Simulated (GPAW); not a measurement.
**CdTe: what the settings do to the optical spectrum**

Aim: to see which settings the spectrum of CdTe depends on, and what each costs. The cell comes from an older database entry, whose edges can differ from later determinations, mostly by under a per cent.

Main program and level: GPAW 26.7.0; DFT, PBE, plane-wave PAW (GPAW data sets), scalar-relativistic, RPA, optical limit.

The database entry behind the starting cell differs from later determinations by our own check (an axis about 1.1 % short against later determinations), so it need not match the best structure at ambient conditions.

## 1. The structure

The structure is cubic, space group F-43m (No. 216). Conventional cell: a = 6.410 Å, b = 6.410 Å, c = 6.410 Å, α = 90.00°, β = 90.00°, γ = 90.00°. Nearest to Te lie 4 Cd at 2.78 Å. Cd has 4 Te at 2.78 Å nearest. Farther neighbours and most contacts between anions are not listed.

Structure file:

```cif
data_structure
_symmetry_space_group_name_H-M 'P 1'
_symmetry_Int_Tables_number 1
_cell_length_a 4.5326
_cell_length_b 4.5326
_cell_length_c 4.5326
_cell_angle_alpha 60.000
_cell_angle_beta 60.000
_cell_angle_gamma 60.000
_cell_volume 65.84
loop_
_atom_site_label
_atom_site_type_symbol
_atom_site_fract_x
_atom_site_fract_y
_atom_site_fract_z
_atom_site_occupancy
Te1 Te 0.75000 0.75000 0.75000 1
Cd2 Cd 0.00000 0.00000 0.00000 1
```

## 2. Bands for the response

The response needs many more empty bands than the density does.

This step: DFT, PBE, plane-wave PAW (GPAW data sets), scalar-relativistic, bands at fixed density (GPAW 26.7.0).

nscf.py

```python
from ase.dft.bandgap import bandgap
from gpaw import GPAW, FermiDirac

calc = GPAW('gs.gpw').fixed_density(kpts={'size': (11, 11, 11), 'gamma': True}, nbands=52, convergence={'bands': 46},
                                    occupations=FermiDirac(0.001), txt='nscf.txt')
print('gap (eV)', bandgap(calc, output=None)[0])
print('direct gap (eV)', bandgap(calc, direct=True, output=None)[0])
print('top band over the Fermi level (eV)', min(calc.get_eigenvalues(kpt=k)[45] for k in range(len(calc.get_ibz_k_points()))) - calc.get_fermi_level())
calc.write('full.gpw', mode='all')
```

On the command line:

```console
$ OMP_NUM_THREADS=1 python nscf.py
```

Numbers of over 12 decimals in the logs are rounded to 6 here.

The program printed:

```text
Diagonalizing LCAO Hamiltonian
Converting LCAO to pw mode
convergence criteria:
- Maximum integral of absolute [eigenst]ate change: 4e-08 eV^2 / valence electron
maximum number of iterations: 150

SCF iterations
|iter     |      energy | eigst |  dens |
|iter:   1||             | +3.87 |       |
|iter:   2||             | +2.49 |       |
|iter:   3||             | +1.52 |       |
[...]
|iter:  13||             | -6.70 |       |
|iter:  14||             | -7.26 |       |
|iter:  15||             | -7.65c|       |
SCF steps: 15
  __  _  _
 | _ |_)|_||  |
 |__||  | ||/\| - 26.7.0

Versions:
  Python: 3.12.14
  ASE:    3.29.0
  Numpy:  2.5.5
  Scipy:  1.18.1
  Libxc:  7.0.0

Input parameters:
  mode=PW(ecut=550.0),
  convergence={'bands': 46},
  gpts=array([25, 25, 25]),
  kpts=MonkhorstPack(size=(11, 11, 11), gamma=True),
  maxiter=150,
  nbands=52,
  occupations=Occupations(name='fermi-dirac', width=0.001, fixmagmom=False),
  parallel={},
  xc=XC(name='PBE')

--- standard output ---
gap (eV) 0.871307
direct gap (eV) 0.871307
top band over the Fermi level (eV) 32.720576
```

Elapsed: 2.3 min, on 1 thread of Arm Neoverse V1, shared host; peak memory 0.26 GiB.

This step gave:

* gap on the k-mesh: 0.8713 eV
* direct gap on the mesh: 0.8713 eV

## 3. Dielectric function, RPA

Transitions between filled and empty bands, summed over the zone, give the optical response, so mesh, band count and broadening shape it.

The induced potential is part of this response.

This step: DFT, PBE, plane-wave PAW (GPAW data sets), scalar-relativistic, RPA, optical limit (GPAW 26.7.0).

df.py

```python
from gpaw.response.df import DielectricFunction

df = DielectricFunction('full.gpw', frequencies={'type': 'nonlinear', 'domega0': 0.03, 'omega2': 8},
                        ecut=70,
                        eta=0.12,
                        nbands=46,
                        txt='df.txt')
for direction in ['x']:
    df.get_dielectric_function(xc='RPA', direction=direction, filename=f'df_{direction}.csv')
```

On the command line:

```console
$ OMP_NUM_THREADS=1 python df.py
```

The program printed:

```text
Using integrator: PointIntegrator
NonLinearFrequencyDescriptor(from 0.000 to 47.253 eV, 458 points)
Nonperiodic BCs:  [False False False]
Using integrator: PointIntegrator
NonLinearFrequencyDescriptor(from 0.000 to 47.253 eV, 458 points)
Nonperiodic BCs:  [False False False]

Calculating chi0 body with:
    Ground state adapter containing:
    Number of spins: 1
    Number of kpoints: 1331
    Number of irreducible kpoints: 56
    Number of completely occupied states: 9
    Number of partially occupied states: 9

    Linear response parametrization:
    q_c: [0.0, 0.0, 0.0]
[...]
Calculating chi0 optical extensions with:
    Ground state adapter containing:
    Number of spins: 1
    Number of kpoints: 1331
    Number of irreducible kpoints: 56
    Number of completely occupied states: 9
    Number of partially occupied states: 9

    Linear response parametrization:
    Number of frequency points: 458
    Planewave cutoff: 70.0
    Number of bands: 46
    Number of planewaves: 89
    Broadening (eta): 0.12
Integrating chi0 head and wings.

Symmetries of q_c:
    Direct symmetries (Uq -> q): 24
    Indirect symmetries (TUq -> q): 24
In total 48 allowed symmetries.

56 groups of equivalent kpoints. 95.792637% reduction.

Integral kind: spectral function wings
```

The job ended after 16 s (1 thread; peak memory 0.4 GiB).

Read-outs, printed or worked out from the files:

| Property | Result |
| --- | --- |
| electronic dielectric constant ε∞, mean over x, y and z (by symmetry where fewer were run) | 8.175 |

The Im ε, E ∥ x has structure finer than the step of the table below, so its rows give means over 0.25 eV, whole bins alone (the curve runs from 0 to 14.0 eV). Peaks (eV: height): 2.663: 8.06, 3.220: 8.83, 4.607: 12.6, 5.077: 10.6, 6.334: 6.66.

Sum at mesh points, not converged in k; values under the direct gap are tails of Lorentzian lines. The Im ε, E ∥ x by photon energy; means over each step:

```
photon energy (eV)  Im ε, E ∥ x
              0.25       0.0910
              0.50        0.280
              0.75         1.24
              1.00         1.32
              1.25        0.784
              1.50         2.26
              1.75         1.90
              2.00         2.55
              2.25         3.26
              2.50         5.03
              2.75         6.71
              3.00         6.03
              3.25         8.10
              3.50         5.92
              3.75         6.22
              4.00         7.03
              4.25         7.54
              4.50         11.2
              4.75         11.0
              5.00         10.0
              5.25         7.61
              5.50         4.80
              5.75         6.00
              6.00         5.93
              6.25         6.32
              6.50         5.62
              6.75         4.07
              7.00         3.74
              7.25         3.55
              7.50         3.26
              7.75         2.38
              8.00         2.39
              8.25         2.11
              8.50         1.85
              8.75         1.66
              9.00         1.53
              9.25         1.35
              9.50         1.20
              9.75         1.31
             10.00         1.29
             10.25         1.02
             10.50        0.921
             10.75        0.905
             11.00        0.951
             11.25        0.896
             11.50        0.891
             11.75        0.912
             12.00        0.776
             12.25        0.693
             12.50        0.645
             12.75        0.650
             13.00        0.711
             13.25        0.722
             13.50        0.716
             13.75        0.635
```

## 4. Scissors of 2 eV

The gap is opened by hand; the transitions move up and the static response falls.

Edit df.py of step 3 so:

```diff
@@ -6,2 +6,3 @@
                         nbands=46,
+                        eshift=2,
                         txt='df.txt')
```

On the command line:

```console
$ OMP_NUM_THREADS=1 python df.py
```

The program printed:

```text
Using integrator: PointIntegrator
NonLinearFrequencyDescriptor(from 0.000 to 47.253 eV, 458 points)
Nonperiodic BCs:  [False False False]
Using integrator: PointIntegrator
NonLinearFrequencyDescriptor(from 0.000 to 47.253 eV, 458 points)
Nonperiodic BCs:  [False False False]

Calculating chi0 body with:
    Ground state adapter containing:
    Number of spins: 1
    Number of kpoints: 1331
    Number of irreducible kpoints: 56
    Number of completely occupied states: 9
    Number of partially occupied states: 9

    Linear response parametrization:
    q_c: [0.0, 0.0, 0.0]
[...]
Calculating chi0 optical extensions with:
    Ground state adapter containing:
    Number of spins: 1
    Number of kpoints: 1331
    Number of irreducible kpoints: 56
    Number of completely occupied states: 9
    Number of partially occupied states: 9

    Linear response parametrization:
    Number of frequency points: 458
    Planewave cutoff: 70.0
    Number of bands: 46
    Number of planewaves: 89
    Broadening (eta): 0.12
Integrating chi0 head and wings.

Symmetries of q_c:
    Direct symmetries (Uq -> q): 24
    Indirect symmetries (TUq -> q): 24
In total 48 allowed symmetries.

56 groups of equivalent kpoints. 95.792637% reduction.

Integral kind: spectral function wings
```

It took 16 s on 1 thread; peak memory 0.4 GiB.

This step gave:

| Property | Result |
| --- | --- |
| electronic dielectric constant ε∞, mean over x, y and z (by symmetry where fewer were run) | 5.646 |
| main peak of Im epsilon, first axis | 6.597 eV |

The Im ε has structure finer than the step of the table below, so its rows give means over 0.5 eV, whole bins alone (the curve runs from 0 to 14.0 eV). Peaks (eV: height): base run 2.66: 8.06, 3.22: 8.83, 4.61: 12.6, 5.08: 10.6, 6.33: 6.66; scissors of 2 eV 4.65: 8.09, 5.22: 8.88, 6.60: 12.8, 7.04: 10.8, 8.33: 6.79.

The runs together. Table of Im ε by photon energy; means over each step:

```
photon energy (eV)  base run  scissors of 2 eV
               0.5     0.360            0.0179
               1.0      1.27            0.0390
               1.5      1.89            0.0688
               2.0      2.49             0.127
               2.5      5.25             0.440
               3.0      6.56              1.32
               3.5      6.43              1.93
               4.0      6.90              2.54
               4.5      10.6              5.31
               5.0      9.71              6.62
               5.5      5.41              6.51
               6.0      6.09              6.97
               6.5      5.52              10.7
               7.0      3.71              9.85
               7.5      3.13              5.51
               8.0      2.32              6.18
               8.5      1.86              5.65
               9.0      1.52              3.81
               9.5      1.24              3.22
              10.0      1.26              2.40
              10.5     0.932              1.92
              11.0     0.932              1.57
              11.5     0.901              1.28
              12.0     0.783              1.30
              12.5     0.650             0.967
              13.0     0.704             0.965
              13.5     0.703             0.935
```

ε∞ goes from 8.17 to 5.65, at about the same cost with the bands' step included (this step alone took 16 s, against 16 s).

## 5. Scissors of 3 eV

Edit df.py of step 4 so:

```diff
@@ -6,3 +6,3 @@
                         nbands=46,
-                        eshift=2,
+                        eshift=3,
                         txt='df.txt')
```

On the command line:

```console
$ OMP_NUM_THREADS=1 python df.py
```

The program printed:

```text
Using integrator: PointIntegrator
NonLinearFrequencyDescriptor(from 0.000 to 47.253 eV, 458 points)
Nonperiodic BCs:  [False False False]
Using integrator: PointIntegrator
NonLinearFrequencyDescriptor(from 0.000 to 47.253 eV, 458 points)
Nonperiodic BCs:  [False False False]

Calculating chi0 body with:
    Ground state adapter containing:
    Number of spins: 1
    Number of kpoints: 1331
    Number of irreducible kpoints: 56
    Number of completely occupied states: 9
    Number of partially occupied states: 9

    Linear response parametrization:
    q_c: [0.0, 0.0, 0.0]
[...]
Calculating chi0 optical extensions with:
    Ground state adapter containing:
    Number of spins: 1
    Number of kpoints: 1331
    Number of irreducible kpoints: 56
    Number of completely occupied states: 9
    Number of partially occupied states: 9

    Linear response parametrization:
    Number of frequency points: 458
    Planewave cutoff: 70.0
    Number of bands: 46
    Number of planewaves: 89
    Broadening (eta): 0.12
Integrating chi0 head and wings.

Symmetries of q_c:
    Direct symmetries (Uq -> q): 24
    Indirect symmetries (TUq -> q): 24
In total 48 allowed symmetries.

56 groups of equivalent kpoints. 95.792637% reduction.

Integral kind: spectral function wings
```

The job ended after 16 s (1 thread; peak memory 0.4 GiB).

Read-outs, printed or worked out from the files:

| Item | Value |
| --- | --- |
| electronic dielectric constant ε∞, mean over x, y and z (by symmetry where fewer were run) | 5.018 |
| main peak of Im epsilon, first axis | 7.601 eV |

The Im ε has structure finer than the step of the table below, so its rows give means over 0.5 eV, whole bins alone (the curve runs from 0 to 14.0 eV). Peaks (eV: height): base run 2.66: 8.06, 3.22: 8.83, 4.61: 12.6, 5.08: 10.6, 6.33: 6.66; scissors of 3 eV 5.66: 8.09, 6.23: 8.92, 7.61: 12.8, 9.35: 6.78.

The runs together. The Im ε by photon energy; means over each step:

```
photon energy (eV)  base run  scissors of 3 eV
               0.5     0.360            0.0101
               1.0      1.27            0.0212
               1.5      1.89            0.0346
               2.0      2.49            0.0523
               2.5      5.25            0.0798
               3.0      6.56             0.136
               3.5      6.43             0.451
               4.0      6.90              1.32
               4.5      10.6              1.94
               5.0      9.71              2.54
               5.5      5.41              5.30
               6.0      6.09              6.66
               6.5      5.52              6.52
               7.0      3.71              7.00
               7.5      3.13              10.7
               8.0      2.32              9.89
               8.5      1.86              5.55
               9.0      1.52              6.21
               9.5      1.24              5.69
              10.0      1.26              3.84
              10.5     0.932              3.26
              11.0     0.932              2.43
              11.5     0.901              1.95
              12.0     0.783              1.59
              12.5     0.650              1.30
              13.0     0.704              1.32
              13.5     0.703             0.980
```

ε∞ goes from 8.17 to 5.02, at about the same cost with the bands' step included (this step alone took 16 s, against 16 s).

## 6. ALDA kernel

The adiabatic LDA kernel adds short-range exchange and correlation to the response; in crystals it binds no excitons.

This step: DFT, PBE, plane-wave PAW (GPAW data sets), scalar-relativistic, linear-response TDDFT with the ALDA kernel, optical limit (GPAW 26.7.0).

df.py

```python
from gpaw.response.df import DielectricFunction

df = DielectricFunction('full.gpw', frequencies={'type': 'nonlinear', 'domega0': 0.03, 'omega2': 8},
                        ecut=70,
                        eta=0.12,
                        nbands=46,
                        txt='df.txt')
for direction in ['x']:
    df.get_dielectric_function(xc='ALDA', direction=direction, filename=f'df_{direction}.csv')
```

On the command line:

```console
$ OMP_NUM_THREADS=1 python df.py
```

The program printed:

```text
Using integrator: PointIntegrator
NonLinearFrequencyDescriptor(from 0.000 to 47.253 eV, 458 points)
Nonperiodic BCs:  [False False False]
Using integrator: PointIntegrator
NonLinearFrequencyDescriptor(from 0.000 to 47.253 eV, 458 points)
Nonperiodic BCs:  [False False False]

Calculating chi0 body with:
    Ground state adapter containing:
    Number of spins: 1
    Number of kpoints: 1331
    Number of irreducible kpoints: 56
    Number of completely occupied states: 9
    Number of partially occupied states: 9

    Linear response parametrization:
    q_c: [0.0, 0.0, 0.0]
[...]
Calculating chi0 optical extensions with:
    Ground state adapter containing:
    Number of spins: 1
    Number of kpoints: 1331
    Number of irreducible kpoints: 56
    Number of completely occupied states: 9
    Number of partially occupied states: 9

    Linear response parametrization:
    Number of frequency points: 458
    Planewave cutoff: 70.0
    Number of bands: 46
    Number of planewaves: 89
    Broadening (eta): 0.12
Integrating chi0 head and wings.

Symmetries of q_c:
    Direct symmetries (Uq -> q): 24
    Indirect symmetries (TUq -> q): 24
In total 48 allowed symmetries.

56 groups of equivalent kpoints. 95.792637% reduction.

Integral kind: spectral function wings
```

The job ended after 21 s (1 thread; peak memory 1 GiB).

This step gave:

```
electronic dielectric constant ε∞, mean over x, y and z (by symmetry where fewer were run) : 8.571
```

The Im ε has structure finer than the step of the table below, so its rows give means over 0.25 eV, whole bins alone (the curve runs from 0 to 14.0 eV). Peaks (eV: height): base run 2.663: 8.06, 3.220: 8.83, 4.607: 12.6, 5.077: 10.6, 6.334: 6.66; ALDA kernel 2.663: 8.76, 3.220: 9.66, 4.561: 13.8, 5.816: 6.80.

The runs together. Table of Im ε by photon energy; means over each step:

```
photon energy (eV)  base run  ALDA kernel
              0.25    0.0910       0.0947
              0.50     0.280        0.290
              0.75      1.24         1.28
              1.00      1.32         1.36
              1.25     0.784        0.823
              1.50      2.26         2.37
              1.75      1.90         2.01
              2.00      2.55         2.73
              2.25      3.26         3.52
              2.50      5.03         5.53
              2.75      6.71         7.25
              3.00      6.03         6.64
              3.25      8.10         8.81
              3.50      5.92         6.43
              3.75      6.22         6.83
              4.00      7.03         7.74
              4.25      7.54         8.46
              4.50      11.2         12.5
              4.75      11.0         11.4
              5.00      10.0         10.3
              5.25      7.61         7.43
              5.50      4.80         4.90
              5.75      6.00         6.31
              6.00      5.93         6.19
              6.25      6.32         6.53
              6.50      5.62         5.53
              6.75      4.07         4.03
              7.00      3.74         3.76
              7.25      3.55         3.55
              7.50      3.26         3.16
              7.75      2.38         2.32
              8.00      2.39         2.33
              8.25      2.11         2.06
              8.50      1.85         1.82
              8.75      1.66         1.65
              9.00      1.53         1.53
              9.25      1.35         1.34
              9.50      1.20         1.20
              9.75      1.31         1.33
             10.00      1.29         1.25
             10.25      1.02        0.989
             10.50     0.921        0.923
             10.75     0.905        0.926
             11.00     0.951        0.984
             11.25     0.896        0.920
             11.50     0.891        0.895
             11.75     0.912        0.868
             12.00     0.776        0.740
             12.25     0.693        0.677
             12.50     0.645        0.637
             12.75     0.650        0.667
             13.00     0.711        0.727
             13.25     0.722        0.727
             13.50     0.716        0.705
             13.75     0.635        0.637
```

ε∞ goes from 8.17 to 8.57, at about the same cost with the bands' step included (this step alone took 21 s, against 16 s).

(Continued in part 2 of 2.)

[Machine, clock and banner lines and Python warnings are left out of the logs.]

[Logs are printed without paths, hosts, clocks, repeated set-up lines and the standing remarks that a program may print on its own settings, such as how far it seeks lower states.]

[Hosts, paths, dates, database ids (printed as entryN), source tags and the programs' standing remarks are cut or masked in the printed files.]
